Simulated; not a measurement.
Entries from a set of simulations; values are calculated unless marked as measured.

```json
{"subject": "Phonon-limited resistivity of MnS (Fm-3m)", "lattice_ang": [[-0.0, 2.5594, 2.5594], [2.5594, -0.0, 2.5594], [2.5594, 2.5594, -0.0]], "atoms": [["Mn", 0.0, 1.0, 1.0], ["S", 0.5, 0.5, 0.5]], "method": "DFT PBE, scalar-relativistic, plane waves, PAW; PAW set soft_1", "program": "unnamed code", "settings_of_one_run": "cutoff 420 eV, 12×12×12 k-mesh, Gaussian occupations, smearing width 0.15 eV, collinear spin, 20×20×20 scattering mesh, 4×4×4 q-mesh, PAW set soft 1, starting moments 4.5 0.16 μB", "cost": "9 runs, 6.4 min in all on 8 threads of Arm Neoverse V2, shared host (the runs of this entry)", "notes": "The run is spin-polarised, with a total moment of 4.52 μB a cell (absolute 4.52). The crystal may be a metal at this level alone. This may be a metal at this level alone: the functional, the spin order or a missing U can close a gap that the real material has. In the run quoted no mode is imaginary at the wavevectors of the 4×4×4 mesh; wavevectors off that mesh are interpolated. Only scattering by harmonic phonons counts; impurities, grain boundaries, magnons and spin disorder and thermal expansion are left out. The magnetic order is the one started from and need not be the ground state.", "results": {"run": "PBE, q 4×4×4, k 12×12×12, scattering 20×20×20", "coupling_constant_lambda": "spin up: 0.426; spin down: 0.385", "log_mean_phonon_energy_omega_log": "spin up: 16.5 meV; spin down: 17 meV", "states_at_the_fermi_level": "spin up: 0.495 states/eV/spin/cell; spin down: 0.480 states/eV/spin/cell", "resistivity_at_300_k": "21.9 μΩ cm", "drude_plasma_energy": "spin up: 3.92 eV; spin down: 3.00 eV", "resistivity_times_mean_free_path": "11.6 × 10⁻¹⁶ Ω m²", "hall_coefficient_at_300_k": "12 × 10⁻¹¹ m³/C", "change_between_its_two_finest_scattering_meshes": "λ 4 %", "time_of_that_run": "3.9 min"}}
```

[Logs are printed without paths, hosts, clocks, repeated set-up lines and the standing remarks that a program may print on its own settings, such as how far it seeks lower states.]

[Hosts, paths, dates, database ids (printed as entryN), source tags and the programs' standing remarks are cut or masked in the printed files.]
